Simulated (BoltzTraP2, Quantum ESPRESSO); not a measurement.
# Carriers in NiO2, part 5 of 7

Aim: where do the bands of NiO2 have their extrema, how heavy are electrons and holes, and what Seebeck coefficient follows?

Quantum ESPRESSO 7.5; DFT PBEsol, scalar-relativistic, plane waves, PseudoDojo norm-conserving pseudopotentials.

So far. Step 4 (Ground state): At this level the gap is 0.93 eV on the k-mesh of the self-consistent run, which can miss the band edges. Step 6 (Bands along a path): The path shows an indirect gap of 1.03 eV (valence top between A and L, conduction bottom between A and L). The least direct gap is 1.36 eV. The relaxed cell has a = 2.785, c = 4.777 Å (conventional setting).

### 8. Search between mesh points

The input, bands.in:

```
 &control
  verbosity = 'high'
    calculation='bands',
    prefix='x',
    outdir='./tmp',
    pseudo_dir='./pseudo',
 /
 &system
  nbnd = 24
    ibrav=0,
    nat=3,
    ntyp=2,
    ecutwfc=98.0,
    occupations='fixed',
 /
 &electrons
  diago_full_acc = .true.
  diago_thr_init = 1.0d-9
    conv_thr=1.0d-12,
    mixing_beta=0.7,
    electron_maxstep=100,
 /
ATOMIC_SPECIES
 Ni     58.6934  Ni.upf
 O      15.9990  O.upf
CELL_PARAMETERS angstrom
     2.785240992    0.000000000    0.000000000
    -1.392620497    2.412089455    0.000000000
     0.000000000    0.000000000    4.777265325
ATOMIC_POSITIONS crystal
 Ni     0.000000000   0.000000000   0.500000000
 O      0.666666667   0.333333333   0.694833100
 O      0.333333333   0.666666667   0.305166900
K_POINTS crystal
 57
   0.000000000  0.276877520 -0.306437463 1
   0.010691672  0.271531684 -0.306437463 1
   0.000000000  0.286136780 -0.306437463 1
   0.000000000  0.276877520 -0.288099031 1
   0.007560154  0.279644729 -0.306437463 1
   0.007560154  0.266550158 -0.306437463 1
   0.007560154  0.273097444 -0.293470233 1
   0.007560154  0.273097444 -0.319404692 1
      [... 49 more points cut here ...]
```

Started as:

```sh
$ OMP_NUM_THREADS=1 mpirun -n 4 pw.x -nk 4 -in bands.in > bands.out
```

The program printed:

```text
[banner, memory and clock lines left out]
Program PWSCF v.7.5

     Atomic positions and unit cell read from directory:
     ./tmp/x.save/

     Message from routine setup:
     using ibrav=0 with symmetry is DISCOURAGED, use correct ibrav instead

     G-vector sticks info

     bravais-lattice index     =            0
     lattice parameter (alat)  =       5.2633  a.u.
     unit-cell volume          =     216.5869 (a.u.)^3
     number of atoms/cell      =            3
     number of atomic types    =            2
     number of electrons       =        30.00
[...]
9.0132  17.7878  19.4916  21.9584  23.2055  24.9433  26.6189  28.1985

          k = 0.0107 0.3197-0.1787 (  3541 PWs)   bands (ev):

[...]
k = 0.0000 0.3304-0.1787 (  3543 PWs)   bands (ev):

[...]
k = 0.0000 0.3197-0.1680 (  3541 PWs)   bands (ev):

[...]
[... levels at further points cut ...]
          k = 0.0000 0.1301-0.2737 (  3550 PWs)   bands (ev):

[...]
1.8500   4.2787   4.5272   5.3531   5.7021   6.0754   7.0581   8.8569
     9.1816  16.9012  17.3769  20.7898  25.5421  27.1322  27.8691  28.1995

     XML data file, pseudopotentials, collected wavefunctions
```

The job ended after 7.7 s (4 MPI ranks of Arm Neoverse V2, shared host; peak memory 0.09 GiB).

### 9. Effective masses

The curvature is taken from levels at small steps around each extremum, in 13 directions and at two step lengths.

bands.in: that of step 8 with these lines changed.

```diff
@@ -34,11 +34,11 @@
 K_POINTS crystal
- 57
-   0.000000000  0.276877520 -0.306437463 1
-   0.010691672  0.271531684 -0.306437463 1
-   0.000000000  0.286136780 -0.306437463 1
-   0.000000000  0.276877520 -0.288099031 1
-   0.007560154  0.279644729 -0.306437463 1
-   0.007560154  0.266550158 -0.306437463 1
-   0.007560154  0.273097444 -0.293470233 1
-   0.007560154  0.273097444 -0.319404692 1
-      [... 49 more points cut here ...]
+ 159
+   0.000000000  0.275806712 -0.304875048 1
+   0.017731395  0.266941014 -0.304875048 1
+   0.000000000  0.291162550 -0.304875048 1
+   0.000000000  0.275806712 -0.274462032 1
+   0.012537990  0.280395934 -0.304875048 1
+   0.012537990  0.258679499 -0.304875048 1
+   0.012537990  0.269537717 -0.283369798 1
+   0.012537990  0.269537717 -0.326380297 1
+      [... 151 more points cut here ...]
```

The program printed:

```text
[banner, memory and clock lines left out]
Program PWSCF v.7.5

     Atomic positions and unit cell read from directory:
     ./tmp/x.save/

     Message from routine setup:
     using ibrav=0 with symmetry is DISCOURAGED, use correct ibrav instead

     G-vector sticks info

     bravais-lattice index     =            0
     lattice parameter (alat)  =       5.2633  a.u.
     unit-cell volume          =     216.5869 (a.u.)^3
     number of atoms/cell      =            3
     number of atomic types    =            2
     number of electrons       =        30.00
     number of Kohn-Sham states=           24
     kinetic-energy cutoff     =      98.0000  Ry
     charge density cutoff     =     392.0000  Ry
     Exchange-correlation= PBESOL
                           (   1   4  10   8   0   0   0)

     celldm(1)=   5.263343  celldm(2)=   0.000000  celldm(3)=   0.000000
     celldm(4)=   0.000000  celldm(5)=   0.000000  celldm(6)=   0.000000

     crystal axes: (cart. coord. in units of alat)
               a(1) = (   1.000000   0.000000   0.000000 )
               a(2) = (  -0.500000   0.866025   0.000000 )
               a(3) = (   0.000000   0.000000   1.715207 )

     reciprocal axes: (cart. coord. in units 2 pi/alat)
               b(1) = (  1.000000  0.577350 -0.000000 )
               b(2) = (  0.000000  1.154701  0.000000 )
               b(3) = (  0.000000 -0.000000  0.583020 )

     PseudoPot. # 1 for Ni read from file:
     ./pseudo/Ni.upf
     Pseudo is Norm-conserving + core correction, Zval = 18.0
     Using radial grid of 1356 points,  6 beta functions with:
                l(1) =   0
                l(2) =   0
                l(3) =   1
                l(4) =   1
                l(5) =   2
                l(6) =   2

     PseudoPot. # 2 for O  read from file:
     ./pseudo/O.upf
     Pseudo is Norm-conserving + core correction, Zval =  6.0
     Using radial grid of  936 points,  5 beta functions with:
                l(1) =   0
                l(2) =   0
                l(3) =   1
                l(4) =   1
                l(5) =   2

     atomic species   valence    mass     pseudopotential
     Ni               18.00    58.69340     Ni( 1.00)
     O                 6.00    15.99900     O ( 1.00)

     12 Sym. Ops., with inversion, found

   Cartesian axes

     site n.     atom                  positions (alat units)
         1        Ni     tau(   1) = (   0.0000000   0.0000000   0.8576036  )
         2        O      tau(   2) = (   0.5000000   0.2886751   1.1917827  )
         3        O      tau(   3) = (  -0.0000000   0.5773503   0.5234245  )

   Crystallographic axes

     site n.     atom                  positions (cryst. coord.)
         1        Ni     tau(   1) = (  0.0000000  0.0000000  0.5000000  )
         2        O      tau(   2) = (  0.6666667  0.3333333  0.6948331  )
         3        O      tau(   3) = (  0.3333333  0.6666667  0.3051669  )

     number of k points=   159
                       cart. coord. in units 2pi/alat
        k(    1) = (   0.0000000   0.3184742  -0.1777482), wk =   0.0125786
        k(    2) = (   0.0177314   0.3184742  -0.1777482), wk =   0.0125786
        k(    3) = (   0.0000000   0.3362056  -0.1777482), wk =   0.0125786
        k(    4) = (   0.0000000   0.3184742  -0.1600168), wk =   0.0125786
        k(    5) = (   0.0125380   0.3310121  -0.1777482), wk =   0.0125786
        k(    6) = (   0.0125380   0.3059362  -0.1777482), wk =   0.0125786
        [...]

                       cryst. coord.
        k(    1) = (   0.0000000   0.2758067  -0.3048750), wk =   0.0125786
        k(    2) = (   0.0177314   0.2669410  -0.3048750), wk =   0.0125786
        k(    3) = (   0.0000000   0.2911625  -0.3048750), wk =   0.0125786
        k(    4) = (   0.0000000   0.2758067  -0.2744620), wk =   0.0125786
        k(    5) = (   0.0125380   0.2803959  -0.3048750), wk =   0.0125786
        k(    6) = (   0.0125380   0.2586795  -0.3048750), wk =   0.0125786
        [...]

     Dense  grid:    28413 G-vectors     FFT dimensions: (  36,  36,  60)

     Dynamical RAM for                 wfc:       1.30 MB

     Dynamical RAM for     wfc (w. buffer):       1.30 MB

     Dynamical RAM for           str. fact:       0.87 MB

     Dynamical RAM for           local pot:       0.00 MB

     Dynamical RAM for          nlocal pot:       2.38 MB

     Dynamical RAM for                qrad:       3.18 MB

     Dynamical RAM for          rho,v,vnew:       3.08 MB

     Dynamical RAM for           G-vectors:       1.84 MB

     Dynamical RAM for          h,s,v(r/c):       0.11 MB

     Dynamical RAM for          <psi|beta>:       0.02 MB

     Dynamical RAM for                 psi:       2.60 MB

     Dynamical RAM for                hpsi:       2.60 MB

     Dynamical RAM for      wfcinit/wfcrot:       2.61 MB

     The potential is recalculated from file :
     ./tmp/x.save/charge-density

     Starting wfcs are   18 randomized atomic wfcs +    6 random wfcs

     Band Structure Calculation
     Davidson diagonalization with overlap

     Computing kpt #:     1  of    40 on this pool

     Computing kpt #:     2  of    40 on this pool

     Computing kpt #:     3  of    40 on this pool

     Computing kpt #:     4  of    40 on this pool

     Computing kpt #:     5  of    40 on this pool

     Computing kpt #:     6  of    40 on this pool

     Computing kpt #:     7  of    40 on this pool

     Computing kpt #:     8  of    40 on this pool

     Computing kpt #:     9  of    40 on this pool

     Computing kpt #:    10  of    40 on this pool

     Computing kpt #:    11  of    40 on this pool

     Computing kpt #:    12  of    40 on this pool

     Computing kpt #:    13  of    40 on this pool

     Computing kpt #:    14  of    40 on this pool

     Computing kpt #:    15  of    40 on this pool

     Computing kpt #:    16  of    40 on this pool

[...]
Computing kpt #:    33  of    40 on this pool

     Computing kpt #:    34  of    40 on this pool

     Computing kpt #:    35  of    40 on this pool

     Computing kpt #:    36  of    40 on this pool

     Computing kpt #:    37  of    40 on this pool

     Computing kpt #:    38  of    40 on this pool

     Computing kpt #:    39  of    40 on this pool

     Computing kpt #:    40  of    40 on this pool

     ethr =  1.00E-09,  avg # of iterations = 17.0

     End of band structure calculation

          k = 0.0000 0.3185-0.1777 (  3541 PWs)   bands (ev):

   -96.9645 -57.5776 -57.5532 -57.2673 -11.8120 -10.3300   0.9076   1.7395
     2.0376   2.8302   3.9229   5.4993   6.0900   6.1230   6.7293   7.9480
     9.0130  17.7724  19.4915  21.9512  23.2096  24.9652  26.6274  28.1952

          k = 0.0177 0.3185-0.1777 (  3541 PWs)   bands (ev):

   -96.9645 -57.5776 -57.5533 -57.2673 -11.8096 -10.3302   0.9097   1.7343
     2.0432   2.8328   3.9103   5.5014   6.0545   6.1582   6.7282   7.9520
     9.0070  17.7758  19.5007  21.9576  23.2072  24.9622  26.6090  28.2170

          k = 0.0000 0.3362-0.1777 (  3543 PWs)   bands (ev):

   -96.9643 -57.5802 -57.5539 -57.2670 -11.7262 -10.3407   0.8820   1.7752
     1.9656   2.8505   3.8995   5.4775   6.0320   6.0740   6.6799   7.9582
     9.0183  17.9424  19.5816  21.9571  23.1395  24.7779  26.4596  28.2398

          k = 0.0000 0.3185-0.1600 (  3540 PWs)   bands (ev):

   -96.9645 -57.5776 -57.5532 -57.2673 -11.8171 -10.3230   0.9211   1.7394
     2.0394   2.7955   3.9232   5.4954   6.1068   6.1218   6.7322   7.9518
     9.0147  17.7007  19.6287  21.8447  23.1704  25.1173  26.5603  28.1997

     [... levels at further points cut ...]
          k = 0.0205 0.1185-0.3014 (  3550 PWs)   bands (ev):

   -96.9670 -57.5512 -57.5468 -57.2711 -12.5526 -10.3087   1.1367   1.3403
     1.8313   4.3682   4.5515   5.3176   5.7033   6.0495   7.0546   8.9159
     9.1961  16.8784  17.2828  20.7217  25.6944  27.0721  27.9537  28.3749

     XML data file, pseudopotentials, collected wavefunctions
```

Run time: 19 s. Hardware: 4 MPI ranks; peak memory 0.09 GiB.

Numbers from this step:

```
gap                             : 0.8886 eV
least direct gap at the extrema : 1.219 eV
```

Principal masses from central differences at 0.008 and 0.03 1/Å; none where several bands meet, where no mass tensor could be fitted or where the gap at the point is too small for a parabola; 0.04 and 0.08 1/Å away from Γ, where the plane-wave count jumps with k. Band extrema:

```
      band           point      k1      k2       k3  valleys in the zone  degeneracy  E - E_VBM (eV)  direct gap there (eV)  m1 (m_e)  m2 (m_e)  m3 (m_e)  DOS mass of one valley (m_e)  conductivity mass (m_e)  non-parabolicity (1/eV)
conduction   (0,0.28,-0.3)       0  0.2758  -0.3049                    6           1          0.8886                  1.219     0.576       1.5      1.59                          1.11                    0.989                        -
conduction        Γ-K 0.87  0.2906  0.2906        0                    6           1           1.295                   1.84      1.03      6.92      7.75                          3.81                     2.41                        -
   valence  (0,0.12,-0.48)       0  0.1204  -0.4818                    6           1               0                  1.745         -         -         -                             -                        -                        -
```

Cartesian directions of the cell. Directional masses, by row:

```
      band           point  branch from the edge  offset from the edge (eV)  m along 100 (m_e)  m along 010 (m_e)  m along 001 (m_e)  m along 110 (m_e)  m along 101 (m_e)  m along 011 (m_e)  m along 111 (m_e)
conduction   (0,0.28,-0.3)                     1                          0                1.5              0.576               1.59              0.832               1.54              0.828              0.975
conduction        Γ-K 0.87                     1                          0               1.44               3.04               4.65               5.14               4.24                2.5               7.22
conduction        Γ-K 0.87                     2                     0.1085               3.99               27.1               3.21                  -               2.28               12.8               8.73
   valence  (0,0.12,-0.48)                     1                          0                  -               1.75               4.66               3.48               9.17               2.93               4.37
```

The refined gap is 0.889 eV, 43 meV under the value on the ground-state mesh, which misses an extremum.

(Part 5 of 7 ends here.)

[Launcher and loader lines and one remark on files are left out of these logs.]

[Logs are printed without paths, hosts, clocks, repeated set-up lines and the standing remarks that a program may print on its own settings, such as how far it seeks lower states.]

[Hosts, paths, dates, database ids (printed as entryN), source tags and the programs' standing remarks are cut or masked in the printed files.]
